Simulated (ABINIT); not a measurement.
# Quasiparticle gap of NaCoO2 (R-3m) in ABINIT, part 3 of 3

Wanted: ground state, empty states, screening and self-energy for NaCoO2 (R-3m).

ABINIT 10.8.3; PBEsol and many-body steps on it, plane waves. Known limits of the many-body steps: not at the basis limit; no spin polarisation; d states lean on the start; coarse k mesh.

So far. Step 4 (Empty states on the mesh, 4×4×4 mesh, 47 bands): On this mesh the gap is 0.786 eV. Step 5 (Screening, 4×4×4 mesh, 43 bands, screening to 106.1 eV): Local fields lower ε∞ by 7 %.

**6. Self-energy, 4×4×4 mesh, 43 bands, screening to 106.1 eV**

The self-energy is evaluated for the states that the input lists, and the levels follow from it, in one-shot runs by the linearised quasiparticle equation.

This step: G0W0 on PBEsol, plane waves, norm-conserving pseudopotentials.

run.abi

```
acell 3*1.0 Angstrom
rprim 
  1.440684582185 0.831779631315 5.146655142004
  -1.440684582185 0.831779631315 5.146655142004
  0.000000000000 -1.663559262711 5.146655141991
ntypat 3
znucl 11 27 8
natom 4
typat 1 2 3 3
xred 
  0.000000000000 0.000000000000 0.000000000000
  0.500000000000 0.500000000000 0.500000000000
  0.230592940000 0.230592940000 0.230592940000
  0.769407060000 0.769407060000 0.769407060000
pp_dirpath "pseudos"
pseudos "Na.upf, Co.upf, O.upf"
ecut 42
ngkpt 4 4 4
nshiftk 1
shiftk 0 0 0
kptopt 1
chksymbreak 0
istwfk *1
occopt 1
irdwfk 1
optdriver 4
nband 43
gwcalctyp 0
ecutsigx 42
symsigma 1
nkptgw 2
kptgw 
  0.5000000000 0.2500000000 0.2500000000
  0.0000000000 0.0000000000 0.0000000000
bdgw 
  18 21
  17 21
ecuteps 3.9
irdscr 1
ppmodel 1
indata_prefix "in"
outdata_prefix "out"
tmpdata_prefix "tmp"
```

Started as:

```console
$ OMP_NUM_THREADS=1 mpirun -n 8 abinit run.abi > log
```

Numbers of over 12 decimals in the logs are rounded to 6 here.

Log:

```text
.Version 10.8.3 of ABINIT. v10.8.2 released Aug 2026.

 Symmetries : space group R-3 m (#166); Bravais hR (rhombohedral)
[... echo of the input left out ...]
== DATASET  1 ==================================================================
-   mpi_nproc: 8, omp_nthreads: 1 (-1 if OMP is not activated)

--- !DatasetInfo
iteration_state: {dtset: 1, }
dimensions: {natom: 4, nkpt: 13, mband: 43, nsppol: 1, nspinor: 1, nspden: 1, mpw: 3268, }
cutoff_energies: {ecut:  42.0, pawecutdg:  -1.0, }
electrons: {nelect:   3.80000000E+01, charge:   0.00000000E+00, occopt:   1.00000000E+00, tsmear:   1.00000000E-02, }

 SIGMA: Calculation of the GW corrections

 Based on a program developped by R.W. Godby, V. Olevano, G. Onida, and L. Reining.
 Incorporated in ABINIT by V. Olevano, G.-M. Rignanese, and M. Torrent.
.Using double precision arithmetic ; gwpc =  8

[... cell and pseudopotentials left out ...]
--------------------------------------------------------------------------------

 ==== K-mesh for the wavefunctions ====
 Number of points in the irreducible wedge :    13
[... list of points left out ...]
 Together with 12 symmetry operations and time-reversal symmetry
 yields    64 points in the full Brillouin Zone.

 ==== Q-mesh for screening function ====
 Number of points in the irreducible wedge :    13
[... list of points left out ...]
 Together with 12 symmetry operations and time-reversal symmetry
 yields    64 points in the full Brillouin Zone.

 vcoul_init : cutoff-mode = AUXILIARY_FUNCTION
 q-points for optical limit:   1
     1)      0.000010    0.000020    0.000030
 setmesh: FFT mesh size selected  =    60x   60x   60
          total number of points  =       216000

 Number of electrons calculated from density =   38.0000; Expected =   38.0000
 average of density, n =  0.152172
 r_s =    1.1620
 omega_plasma =   37.6290 [eV]

 === KS Band Gaps ===
  >>>> For spin  1
   Minimum direct gap =   0.7864 [eV], located at k-point      :   0.5000  0.2500  0.2500
   Fundamental gap    =   0.7864 [eV], Top of valence bands at :   0.5000  0.2500  0.2500
                                       Bottom of conduction at :   0.5000  0.2500  0.2500
 SIGMA fundamental parameters:
 PLASMON POLE MODEL  1
 number of plane-waves for SigmaX                 3179
 number of plane-waves for SigmaC and W             99
 number of plane-waves for wavefunctions          3179
 number of bands                                    43
 number of independent spin polarizations            1
 number of spinorial components                      1
 number of k-points in IBZ                          13
 number of q-points in IBZ                          13
 number of symmetry operations                      12
 number of k-points in BZ                           64
 number of q-points in BZ                           64
 number of frequencies for dSigma/dE                 9
 frequency step for dSigma/dE [eV]                0.25
 number of omega for Sigma on real axis              0
 max omega for Sigma on real axis  [eV]           0.00
 zcut for avoiding poles [eV]                     0.10

 EPSILON^-1 parameters (SCR file):
 dimension of the eps^-1 matrix on file             99
 dimension of the eps^-1 matrix used                99
 number of plane-waves for wavefunctions          3179
 number of bands                                    43
 number of q-points in IBZ                          13
 number of frequencies                               2
 number of real frequencies                          1
 number of imag frequencies                          1

 matrix elements of self-energy operator (all in [eV])

 Perturbative Calculation

--- !SelfEnergy_ee
iteration_state: {dtset: 1, }
kpoint     : [   0.500,    0.250,    0.250, ]
spin       : 1
KS_gap     :    0.786
QP_gap     :    1.753
Delta_QP_KS:    0.966
data: !SigmaeeData |
     Band     E0 <VxcDFT>   SigX SigC(E0)      Z dSigC/dE  Sig(E)    E-E0       E
       18   6.300 -28.470 -36.162   8.407   0.709  -0.411 -27.963   0.507   6.807
       19   6.741 -28.432 -35.734   8.024   0.713  -0.402 -27.917   0.515   7.256
       20   7.528 -26.524 -20.410  -4.090   0.732  -0.367 -25.043   1.481   9.009
       21   8.401 -27.248 -20.860  -4.176   0.724  -0.380 -25.646   1.602  10.002

--- !SelfEnergy_ee
iteration_state: {dtset: 1, }
kpoint     : [   0.000,    0.000,    0.000, ]
spin       : 1
KS_gap     :    2.045
QP_gap     :    3.149
Delta_QP_KS:    1.105
data: !SigmaeeData |
     Band     E0 <VxcDFT>   SigX SigC(E0)      Z dSigC/dE  Sig(E)    E-E0       E
       17   5.588 -28.629 -36.042   8.224   0.697  -0.434 -28.064   0.565   6.153
       18   5.588 -28.629 -36.042   8.224   0.697  -0.434 -28.064   0.565   6.153
       19   6.561 -27.831 -35.332   8.148   0.712  -0.404 -27.371   0.461   7.021
       20   8.605 -27.282 -21.540  -3.580   0.724  -0.382 -25.717   1.565  10.170
       21   8.605 -27.282 -21.540  -3.580   0.724  -0.382 -25.717   1.565  10.170

== END DATASET(S) ==============================================================
================================================================================

 -outvars: echo values of variables after computation  --------
           etotal      0.0000000000E+00
            nband          43
             nkpt          13
          spgroup         166
 [... the other variables as echoed above ...]

 Calculation completed.
```

It took 5.6 s on 8 MPI ranks of Arm Neoverse V2, shared host; peak memory 2.3 GiB.

Numbers from this step:

- G0W0 gap on the points computed: 1.753 eV
- starting gap on the mesh: 0.7864 eV
- k of the valence top: 0.5, 0.25, 0.25
- k of the conduction bottom: 0.5, 0.25, 0.25
- Z at the valence top: 0.713
- Z at the conduction bottom: 0.732
- least direct G0W0 gap on the computed points: 1.753 eV

The gap on the mesh goes from 0.79 eV to 1.75 eV, a correction of +0.97 eV.

Limits: finite bands, cutoff and mesh; no spin polarisation; d states lean on the start; coarse k mesh. v1 is the top filled band, c1 the lowest empty one. The levels before and after the correction (eV, zero at the valence-band top of each column):

```csv
,conduction bottom,valence top
Kohn-Sham,0.79,0.00
G0W0,1.75,0.00
```

```csv
,level,energy (eV)
Kohn-Sham,(0.5 0.25 0.25) v2,-0.441
Kohn-Sham,(0.5 0.25 0.25) v1,0.000
Kohn-Sham,(0.5 0.25 0.25) c1,0.786
Kohn-Sham,(0.5 0.25 0.25) c2,1.659
G0W0,(0.5 0.25 0.25) v2,-0.449
G0W0,(0.5 0.25 0.25) v1,0.000
G0W0,(0.5 0.25 0.25) c1,1.753
G0W0,(0.5 0.25 0.25) c2,2.746
```

**7. Where the time went**

Times are wall times on 8 MPI ranks of Arm Neoverse V2, shared host, good to a factor of about two.

```csv
step,time,share,memory (GiB)
ground state,62 s,50 %,0.94
bands along the symmetry lines,23 s,18 %,0.69
empty states on the mesh,11 s,9 %,0.64
screening,22 s,18 %,3.1
self-energy,5.6 s,5 %,2.3
```

**8. Results**

| Property | Result |
| --- | --- |
| PBEsol gap | 0.77 eV, indirect (only 19 meV under the direct gap) |
| G0W0 gap on the mesh | 1.75 eV |
| GW settings | 4×4×4 mesh, 43 bands, screening to 106.1 eV, Godby-Needs plasmon pole |
| known limits | not at the basis limit; no spin polarisation; d states lean on the start; coarse k mesh |

What this shows: G0W0 moves the gap on the mesh from 0.79 eV to 1.75 eV (+0.97 eV), with Z of 0.71 and 0.73 at the edges. Local fields lower the RPA ε∞ on this mesh from 11.15 to 10.34. Only 2 of the mesh's irreducible points were corrected, so a valley elsewhere could overtake. The dearest step here is «ground state». Bands and cutoff are finite, so the gap is not at the basis limit. The miss can reach some tenths of an eV and take either sign; the mesh is an error of its own. In the G0W0 run levels were corrected at 2 k points alone, so a gap called «on the mesh» is the least over those, and an edge elsewhere would be missed. The 4×4×4 mesh is coarse for this cell, which bears on the long-range parts of exchange and screening. The runs have no spin polarisation. For a closed low-spin shell that is the natural state; where a d or f shell is open it is a constraint, and the gap is then not the crystal's own. With d states at the gap, one-shot GW leans hard on its start.

[Paths, hosts, dates, memory and timing lines, banners, echoed tables and standing remarks are left out of the program output.]

[Logs are printed without paths, hosts, clocks, repeated set-up lines and the standing remarks that a program may print on its own settings, such as how far it seeks lower states.]

[Runs of the session that timed out or met a known fault of the program may be left out.]

[Hosts, paths, dates, database ids (printed as entryN), source tags and the programs' standing remarks are cut or masked in the printed files.]

[G0W0 gaps are taken among the corrected bands and points alone; a level outside them can change the order at an edge.]

[Where the unnamed code stands beside ABINIT at settings called matched, ABINIT's density can come from a denser mesh and the files from another edition; pairs whose starting gaps differed by over 0.03 eV were left out, so agreement reads better than it is.]
